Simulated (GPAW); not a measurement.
## Quasiparticle gap of PbI2 (P-3m1) in GPAW

Aim: the G0W0 gap of PbI2 (P-3m1) on PBE, step by step.

Calculated with GPAW 26.7.0; PBE and many-body steps on it, plane waves.

## 1. Starting point

It takes space group P-3m1 (No. 164, trigonal). The conventional cell has a = 4.555 Å, b = 4.555 Å, c = 6.977 Å, α = 90.00°, β = 90.00°, γ = 120.00°. Nearest to Pb lie 6 I at 3.21 Å. I has 3 Pb at 3.21 Å nearest. Farther neighbours and most contacts between anions are not listed.

The cell and positions come from the Crystallography Open Database and are kept as given unless a step says otherwise. Spin-orbit coupling is left out unless a step names it.

## 2. Ground state

This step: GPAW 26.7.0; DFT, PBE, plane waves, PAW.

The ground-state density comes first.

The input, run.py:

```python
import json
import numpy as np
from gpaw.mpi import world
from ase import Atoms
from gpaw import GPAW, PW, FermiDirac

atoms = Atoms(['Pb', 'I', 'I'],
    cell=[[4.5550000000, 0.0000000000, 0.0000000000],
      [-2.2775000000, 3.9447457142, 0.0000000000],
      [0.0000000000, 0.0000000000, 6.9770000000]],
    scaled_positions=[[0.0000000000, 0.0000000000, 0.0000000000],
      [0.3333333333, 0.6666666667, 0.2650000000],
      [0.6666666667, 0.3333333333, 0.7350000000]],
    pbc=(True, True, True))
calc = GPAW(mode=PW(450),
    xc='PBE',
    kpts={'size': (6, 6, 4), 'gamma': True},
    occupations=FermiDirac(0.001),
    nbands=-7,
    convergence={'density': 1e-6, 'bands': -3},
    maxiter=100,
    txt='gs.txt')
atoms.calc = calc
res = {'energy': atoms.get_potential_energy()}
kpts = calc.get_ibz_k_points()
res['kpts'] = kpts
res['eigenvalues'] = [calc.get_eigenvalues(kpt=k) for k in range(len(kpts))]
res['n_electrons'] = calc.get_number_of_electrons()
calc.write('gs.gpw')

if world.rank == 0:
    with open('result.json', 'w') as f:
        json.dump(res, f, default=lambda x: x.tolist())
```

Started as:

```sh
$ mpirun -n 4 gpaw python run.py
```

Numbers of over 12 decimals in the logs are rounded to 6 here.

The program printed:

```text
__  _  _
 | _ |_)|_||  |
 |__||  | ||/\| - 26.7.0

Input parameters:
  mode=PW(ecut=450.000000),
  convergence={'density': 1e-06, 'bands': -3},
  kpts=MonkhorstPack(size=(6, 6, 4), gamma=True),
  maxiter=100,
  nbands=-7,
  occupations=Occupations(name='fermi-dirac', width=0.001, fixmagmom=False),
  xc=XC(name='PBE')
  [... matrices ...]
Diagonalizing LCAO Hamiltonian
Converting LCAO to pw mode

             I

         I

       Pb

Atoms  # Å, Bohr magnetons
|   | symbol |         x |        y |        z |    initial magnetic moments |
| 0 |     Pb |  0.000000 | 0.000000 | 0.000000 | ( 0.0000,  0.0000,  0.0000) |
| 1 |      I | -0.000000 | 2.629830 | 1.848905 | ( 0.0000,  0.0000,  0.0000) |
| 2 |      I |  2.277500 | 1.314915 | 5.128095 | ( 0.0000,  0.0000,  0.0000) |

Unit cell  # Å
| periodic |         x |        y |        z |  lengths |     angles |
|      yes |  4.555000 | 0.000000 | 0.000000 | 4.555000 |  90.000000 |
|      yes | -2.277500 | 3.944746 | 0.000000 | 4.555000 |  90.000000 |
|      yes |  0.000000 | 0.000000 | 6.977000 | 6.977000 | 120.000000 |

Number of symmetries: 12
Symmetry operations  # r_c * U_cc + t_c -> r_c
|    | kind |            matrix            |
|  0 |  σ   |  1, 1, 0,  0,-1, 0,  0, 0, 1 |
|  1 |  S6  |  1, 1, 0, -1, 0, 0,  0, 0,-1 |
|  2 |  E   |  1, 0, 0,  0, 1, 0,  0, 0, 1 |
|  3 |  C2  |  1, 0, 0, -1,-1, 0,  0, 0,-1 |
|  4 |  C2  |  0, 1, 0,  1, 0, 0,  0, 0,-1 |
|  5 |  C3  |  0, 1, 0, -1,-1, 0,  0, 0, 1 |
|  6 |  S6  |  0,-1, 0,  1, 1, 0,  0, 0,-1 |
|  7 |  σ   |  0,-1, 0, -1, 0, 0,  0, 0, 1 |
|  8 |  σ   | -1, 0, 0,  1, 1, 0,  0, 0, 1 |
|  9 |  i   | -1, 0, 0,  0,-1, 0,  0, 0,-1 |
| 10 |  C3  | -1,-1, 0,  1, 0, 0,  0, 0, 1 |
| 11 |  C2  | -1,-1, 0,  0, 1, 0,  0, 0,-1 |

BZ-sampling:
  Number of BZ points: 144
  Number of IBZ points: 24

  Monkhorst-Pack size: [6, 6, 4]
  Monkhorst-Pack shift: [0.083333, 0.083333, 0.125]

K-points  # in reciprocal-cell coordinates
|     |                                coordinates |     weight |
|   0 | (  0.00000000,   0.00000000,   0.00000000) | 0.00694444 |
|   1 | (  0.00000000,   0.00000000,   0.25000000) | 0.01388889 |
|   2 | (  0.00000000,   0.00000000,   0.50000000) | 0.00694444 |
|   3 | (  0.16666667,   0.00000000,  -0.25000000) | 0.04166667 |
|   4 | (  0.16666667,   0.00000000,   0.00000000) | 0.04166667 |
|   5 | (  0.16666667,   0.00000000,   0.25000000) | 0.04166667 |
|   6 | (  0.16666667,   0.00000000,   0.50000000) | 0.04166667 |
|   7 | (  0.33333333,  -0.16666667,   0.00000000) | 0.04166667 |
|   8 | (  0.33333333,  -0.16666667,   0.25000000) | 0.08333333 |
|   9 | (  0.33333333,  -0.16666667,   0.50000000) | 0.04166667 |
| ... |                                            |            |
|  23 | (  0.50000000,   0.50000000,   0.50000000) | 0.02083333 |

Plane wave coefficients: 2742
Cutoff: 450.000000 eV

Spin-components: 1 (collinear spins)
Bands:           21
Projectors:      16
Spin-degeneracy: 2
Datatype:        complex128

  Storage: CPU
  Wave functions: 21_635_712 bytes (5_408_928 per core)
  Projectors: 23_696_256 bytes (5_924_064 per core)
  [... matrices ...]
Parallelization:
  kpt:    4
  domain: 1
  band:   1

Density:
  Valence electrons: 28.0
  Components: 1
  Grid points: [24 24 35]
  Charge: 0.0  # |e|

Potential:
  Grid points: [24 24 35]

species:
  Pb:
    name:    Lead
    Z:       82.0
    valence: 14
    core:    68
    charge:  0.0  # [|e|]
    compensation charges:
      type: gauss
      rc: 0.38  # [Å]
      lmax: 2
    cutoffs:
      filter: 2.36  # [Å]
      core: 2.43  # [Å]
    projectors
    | kind |    occ | energy [eV] | rcut [Å] |
    |   6s |  2.000 |     -11.969 |    1.259 |
    |   6p |  2.000 |      -3.506 |    1.275 |
    |   5d | 10.000 |     -21.211 |    1.217 |
    |    s |        |      15.243 |    1.259 |
    |    p |        |      23.705 |    1.275 |
    |    d |        |       6.001 |    1.217 |

    Using partial waves for Pb as LCAO basis

  I:
    name:    Iodine
    Z:       53.0
    valence: 7
    core:    46
    charge:  0.0  # [|e|]
    compensation charges:
      type: gauss
      rc: 0.37  # [Å]
      lmax: 2
    cutoffs:
      filter: 2.06  # [Å]
      core: 2.90  # [Å]
    projectors
    | kind |    occ | energy [eV] | rcut [Å] |
    |   5s |  2.000 |     -17.382 |    1.164 |
    |   5p |  5.000 |      -7.088 |    1.164 |
    |    s |        |       9.829 |    1.164 |
    |    p |        |      20.123 |    1.164 |
    |    d |        |       0.000 |    1.164 |

    Using partial waves for I as LCAO basis

Reference energy: -954356.054697  # eV

eigensolver:
  PPCG
  Converge bands: -3
  niter=2

density mixing:
  MSR1-Mixer
  Pratt-step length: 0.05
  Maximum mixing coefficient: 0.75
  Old densities: 10
  SVD Regularization: 0.005
  Good broyden scale: 1.0
  Trust region scale: 1.0
  Backstep threshold: 4.0
  History deletion threshold: 6.0
  Fourier metric: weight=20.0, sigma=0.015

occupation numbers:
  Fermi-Dirac:
    width: 0.0010  # eV

poisson solver:
  ecut: 3600.000000  # eV

xc functional:
  name: PBE with 2 nearest neighbor stencil

Initialization done in: 0.749 s

convergence criteria:
- Maximum integral of absolute [dens]ity change: 1e-06 electrons / valence electron
- Maximum [total energy] change in last 3 cyles: 0.0005 eV / valence electron
- Maximum integral of absolute [eigenst]ate change: 4e-08 eV^2 / valence electron
maximum number of iterations: 100

SCF iterations
|iter     |     time |      energy | eigst |  dens |
|iter:   1|  |   -8.882333 | +1.17 |       |
|iter:   2|  |   -8.840514 | -0.12 | -1.37 |
|iter:   3|  |   -8.720081 | -0.98 | -1.42 |
|iter:   4|  |   -8.721297 | -2.60 | -1.91 |
|iter:   5|  |   -8.722310c| -3.95 | -2.39 |
|iter:   6|  |   -8.722326c| -5.30 | -3.36 |
|iter:   7|  |   -8.722328c| -6.46 | -3.82 |
|iter:   8|  |   -8.722329c| -7.25 | -4.21 |
|iter:   9|  |   -8.722329c| -7.58c| -4.69 |
|iter:  10|  |   -8.722329c| -8.27c| -5.61 |
|iter:  11|  |   -8.722329c| -8.61c| -6.13c|

Converged in 11 steps
SCF loop duration: 5.335 s (0.485 s/step)
Energy contributions relative to reference atoms: (reference = -954356.054697)
  [... matrices ...]
Energy contributions:
  Kinetic:          24.680389
  Coulomb:         -24.802916
  Zero:             -0.041166
  External:          0.000000
  Xc:               -8.558636
  Entropy:          -0.000000
  Spinorbit:         0.000000
  ----------------------------
  Free energy:      -8.722329
  Extrapolated:     -8.722329

dipole moment: (-9.638338, -16.694090, -29.526534)  # |e|*Ang

Fermi level: 4.027
Eigenvalues  # (at kpt = [0.000, 0.000, 0.000])
| band index |      eig [eV] | occ [0-2] |
|          0 |       -13.407 |     2.000 |
|        ... |               |           |
|          6 |        -8.756 |     2.000 |
|          7 |        -4.129 |     2.000 |
|          8 |         1.559 |     2.000 |
|          9 |         1.665 |     2.000 |
|         10 |         1.665 |     2.000 |
|         11 |         1.761 |     2.000 |
|         12 |         1.761 |     2.000 |
|         13 |         1.986 |     2.000 |
|         14 |         5.152 |     0.000 |
|         15 |         6.051 |     0.000 |
|         16 |         6.051 |     0.000 |
|         17 |         9.149 |     0.000 |
|         18 |        10.217 |     0.000 |
|         19 |        10.615 |     0.000 |
|         20 |        10.645 |     0.000 |

Gap: 2.196 eV
Transition (v -> c):
  (s=0, k=2, n=13, [0.00, 0.00, 0.50]) -> (s=0, k=2, n=14, [0.00, 0.00, 0.50])
No difference between direct/indirect transitions
# Writing to gs.gpw (mode='')
  [... matrices ...]
```

The job ended after 7.6 s (4 MPI ranks of Arm Neoverse V2, shared host; peak memory 0.71 GiB).

Numbers from this step:

- total energy: -8.722 eV
- gap: 2.196 eV
- k of the valence top: 0, 0, 0.5
- k of the conduction bottom: 0, 0, 0.5
- least direct gap: 2.196 eV

The gap is direct, at (0.000, 0.000, 0.500).

## 3. Empty states on the mesh, 3×3×2 mesh, 159 bands

The sums over transitions need many empty states on a uniform mesh; this step solves for them.

The input, run.py:

```python
import json
import numpy as np
from gpaw.mpi import world
from gpaw import GPAW

calc = GPAW('gs.gpw').fixed_density(kpts={'size': (3, 3, 2), 'gamma': True},
    nbands=185,
    convergence={'bands': 159},
    txt='nscf.txt')
calc.write('full.gpw', mode='all')
res = {}
kpts = calc.get_ibz_k_points()
res['kpts'] = kpts
res['eigenvalues'] = [calc.get_eigenvalues(kpt=k) for k in range(len(kpts))]
res['n_electrons'] = calc.get_number_of_electrons()

if world.rank == 0:
    with open('result.json', 'w') as f:
        json.dump(res, f, default=lambda x: x.tolist())
```

Started as:

```sh
$ mpirun -n 4 gpaw python run.py
```

The program printed:

```text
Diagonalizing LCAO Hamiltonian
Converting LCAO to pw mode
convergence criteria:
- Maximum integral of absolute [eigenst]ate change: 4e-08 eV^2 / valence electron
maximum number of iterations: 100

SCF iterations
|iter     |     time |      energy | eigst |  dens |
|iter:   1|  |             | +4.20 |       |
|iter:   2|  |             | +2.99 |       |
|iter:   3|  |             | +1.90 |       |
[...]
|iter:  15|  |             | -7.06 |       |
|iter:  16|  |             | -7.33 |       |
|iter:  17|  |             | -7.64c|       |
SCF steps: 17
  __  _  _
 | _ |_)|_||  |
 |__||  | ||/\| - 26.7.0

Input parameters:
  mode=PW(ecut=450.000000),
  convergence={'bands': 159},
  gpts=array([24, 24, 35]),
  kpts=MonkhorstPack(size=(3, 3, 2), gamma=True),
  maxiter=100,
  nbands=185,
  occupations=Occupations(name='fermi-dirac', width=0.001, fixmagmom=False),
  parallel={},
  xc=XC(name='PBE')
# Writing to full.gpw (mode='all')
  [... matrices ...]

timing:  # [seconds]
  Total: 0.054  # ━━━━━━━━━━━━━━━━━━━━━━━━━━━━━━━━━━━━━━━━━━━━━━━━━━━━━━━━━━━
```

The job ended after 29 s (4 MPI ranks; peak memory 0.76 GiB; 1.9 min of CPU time).

Numbers from this step:

| Item | Value |
| --- | --- |
| gap | 2.196 eV |
| k of the valence top | 0, 0, 0.5 |
| k of the conduction bottom | 0, 0, 0.5 |
| least direct gap | 2.196 eV |
| k points computed | 6 |
| lowest point of the top converged band, above the valence top | 58.2542 eV |

On this mesh the gap is 2.196 eV.

## 4. Screening and self-energy, 3×3×2 mesh, 149 bands, screening to 65 eV

G0W0 replaces the xc potential by the self-energy, built once from these orbitals. Only a window of levels is corrected, while the sums run over the empty bands that the input names.

This step: G0W0 on PBE, plane waves, PAW.

The input, run.py:

```python
import json
import numpy as np
from gpaw.mpi import world
from gpaw.response.g0w0 import G0W0

gw = G0W0('full.gpw',
    filename='gw',
    kpts=[0, 1],
    bands=(12, 16),
    ecut=65,
    nbands=149,
    integrate_gamma='WS',
    ppa=True)
gw.calculate()
res = {mode: {k: v for k, v in r.items() if k != 'sigma_eskwn'}
       for mode, r in gw.all_results.items()}

if world.rank == 0:
    with open('result.json', 'w') as f:
        json.dump(res, f, default=lambda x: x.tolist())
```

Started as:

```sh
$ mpirun -n 4 gpaw python run.py
```

The program printed:

```text
Using integrator: PointIntegrator
FrequencyGridDescriptor(from 0.000+0.000j to 0.000+27.211j eV, 2 points)
Nonperiodic BCs:  [False False False]
Using integrator: PointIntegrator
FrequencyGridDescriptor(from 0.000+0.000j to 0.000+27.211j eV, 2 points)
Nonperiodic BCs:  [False False False]
  ___  _ _ _
 |   || | | |
 | | || | | |
 |__ ||_____|
 |___|

BZ k-points: Symmetries present (total): 12

  [... matrices ...]
18 k-points: 3 x 3 x 2 Monkhorst-Pack grid + [0.000000,0.000000,1/4]
6 k-points in the irreducible part of the Brillouin zone
       k-points in crystal coordinates                weights
   0:     0.00000000    0.00000000    0.00000000          1/18
   1:     0.00000000    0.00000000    0.50000000          1/18
   2:     0.33333333    0.00000000    0.00000000          6/18
   3:     0.33333333    0.00000000    0.50000000          6/18
   4:     0.33333333    0.33333333    0.00000000          2/18
   5:     0.33333333    0.33333333    0.50000000          2/18

Distributing spins, k-points and bands (1 x 2 x 4) over 4 processes
Number of blocks: 1

Quasi particle states:
k-points (IBZ indices): [0, 1]
Band range: (12, 16)
  [... matrices ...]
Computational parameters:
Plane wave cut-off: 65 eV
Number of bands: 149
Coulomb cutoff: None
Broadening: 0.1 eV

fxc modes: GW
Kernel: RPA
Using Godby-Needs plasmon-pole approximation:
  Fitting energy: i*E0, E0 = 1.000 Hartree
Summing all q:

Calculating screened Coulomb potential
No Coulomb truncation
FrequencyGridDescriptor(from 0.000+0.000j to 0.000+27.211j eV, 2 points)
Removing empty qpoint cache files...

Calculating chi0 body with:
    Ground state adapter containing:
    Number of spins: 1
    Number of kpoints: 18
    Number of irreducible kpoints: 6
    Number of completely occupied states: 14
    Number of partially occupied states: 14
    Occupied states memory: 4.306640625 M / cpu

    Linear response parametrization:
    q_c: [0.0, 0.0, 0.0]
    Number of frequency points: 2
    Planewave cutoff: 65.0
    Number of bands: 149
    Number of planewaves: 135
    Broadening (eta): 1e-06
    comm.size: 4
    kncomm.size: 4
    blockcomm.size: 1

    Memory estimate of potentially large arrays:
        chi0_wGG: 0.556183 M / cpu
Integrating chi0 body.

Symmetries of q_c:
    Direct symmetries (Uq -> q): 12
    Indirect symmetries (TUq -> q): 0
In total 12 allowed symmetries.

  [... matrices ...]
6 groups of equivalent kpoints. 66.666667% reduction.

Integral kind: response function
Integrating chi0 head and wings.

Symmetries of q_c:
    Direct symmetries (Uq -> q): 12
    Indirect symmetries (TUq -> q): 0
In total 12 allowed symmetries.

  [... matrices ...]
6 groups of equivalent kpoints. 66.666667% reduction.

Integral kind: response function wings

Calculating chi0 body with:
    Ground state adapter containing:
    Number of spins: 1
    Number of kpoints: 18
    Number of irreducible kpoints: 6
    Number of completely occupied states: 14
    Number of partially occupied states: 14
    Occupied states memory: 4.306640625 M / cpu

[... the further q-points ...]

Results:
f:      Occupation numbers
eps:     KS-eigenvalues [eV]
vxc:     KS vxc [eV]
exx:     Exact exchange [eV]
sigma:   Self-energies [eV]
dsigma:  Self-energy derivatives
Z:       Renormalization factors
qp:      QP-energies [eV]

k-point 0 (0): (0.000, 0.000, 0.000)                GW
band       f     eps     vxc     exx   sigma  dsigma       Z      qp
                                                                   GW
  12   1.000   1.761 -14.513 -17.404   2.129  -0.271   0.787   1.161
  13   1.000   1.986 -14.620 -17.272   2.029  -0.271   0.787   1.496
  14   0.000   5.152 -11.101  -7.430  -3.167  -0.230   0.813   5.562
  15   0.000   6.051 -12.349  -8.495  -3.177  -0.238   0.808   6.598

k-point 1 (1): (0.000, 0.000, 0.500)                GW
band       f     eps     vxc     exx   sigma  dsigma       Z      qp
                                                                   GW
  12   1.000   1.938 -14.719 -17.519   2.076  -0.269   0.788   1.367
  13   1.000   2.718 -15.313 -17.210   1.469  -0.255   0.797   2.377
  14   0.000   4.914 -10.973  -7.298  -3.190  -0.226   0.815   5.310
  15   0.000   5.860 -12.015  -8.253  -3.136  -0.235   0.810   6.368
```

The job ended after 19 s (4 MPI ranks; peak memory 1.2 GiB; 75 s of CPU time).

This step gave:

```yaml
g0w0_gap_on_the_points_computed: 2.933 eV
least_direct_g0w0_gap_on_the_computed_points: 2.933 eV
z_at_the_valence_top: 0.7968
z_at_the_conduction_bottom: 0.8155
starting_gap_on_the_mesh: 2.196 eV
k_of_the_valence_top: 0, 0, 0.5
k_of_the_conduction_bottom: 0, 0, 0.5
```

The gap on the mesh goes from 2.20 eV to 2.93 eV, a correction of +0.74 eV.

Limits: finite bands, cutoff and mesh; no spin-orbit coupling; coarse k mesh. v1 is the top filled band, c1 the lowest empty one. The levels before and after the correction (eV, zero at the valence-band top of each column):

|  | conduction bottom | valence top |
| --- | --- | --- |
| Kohn-Sham | 2.20 | 0.00 |
| G0W0 | 2.93 | 0.00 |

|  | level | energy (eV) |
| --- | --- | --- |
| Kohn-Sham | (0 0 0.5) v2 | -0.779 |
| Kohn-Sham | (0 0 0.5) v1 | 0.000 |
| Kohn-Sham | (0 0 0.5) c1 | 2.196 |
| Kohn-Sham | (0 0 0.5) c2 | 3.143 |
| G0W0 | (0 0 0.5) v2 | -1.010 |
| G0W0 | (0 0 0.5) v1 | 0.000 |
| G0W0 | (0 0 0.5) c1 | 2.933 |
| G0W0 | (0 0 0.5) c2 | 3.990 |

## 5. Where the time went

Times are wall times on 4 MPI ranks of Arm Neoverse V2, shared host, good to a factor of about two.

| step | time | share | memory (GiB) |
| --- | --- | --- | --- |
| ground state | 7.6 s | 14 % | 0.71 |
| empty states on the mesh | 29 s | 52 % | 0.76 |
| screening and self-energy | 19 s | 34 % | 1.2 |

## 6. Summary of results

| Property | Result |
| --- | --- |
| PBE gap | 2.20 eV, direct |
| G0W0 gap on the mesh | 2.93 eV |
| GW settings | 3×3×2 mesh, 149 bands, screening to 65 eV, Godby-Needs plasmon pole |
| known limits | not at the basis limit; no spin-orbit coupling; coarse k mesh |

In words: G0W0 moves the gap on the mesh from 2.20 eV to 2.93 eV (+0.74 eV), with Z of 0.80 and 0.82 at the edges. Only 2 of the mesh's irreducible points were corrected, so a valley elsewhere could overtake. The dearest step here is «empty states on the mesh». Bands and cutoff are finite, so the gap is not at the basis limit. The miss can reach some tenths of an eV and take either sign; the mesh is an error of its own. These stock PAW sets were not made for GW; the filled d or f shell of I lies in the frozen core, which bears on start and correction. In the G0W0 run levels were corrected at 2 k points alone, so a gap called «on the mesh» is the least over those, and an edge elsewhere would be missed. The 3×3×2 mesh is coarse for this cell, which bears on the long-range parts of exchange and screening. Where an edge is built on 6p states of lead, bismuth or thallium, scalar-relativistic gaps usually stand too wide, by a few tenths to over one eV. The many-body steps are scalar-relativistic: spin-orbit coupling is not in them.

[Paths, hosts, dates, memory and timing lines, banners, echoed tables and standing remarks are left out of the program output.]

[Logs are printed without paths, hosts, clocks, repeated set-up lines and the standing remarks that a program may print on its own settings, such as how far it seeks lower states.]

[Runs of the session that timed out or met a known fault of the program may be left out.]

[Hosts, paths, dates, database ids (printed as entryN), source tags and the programs' standing remarks are cut or masked in the printed files.]
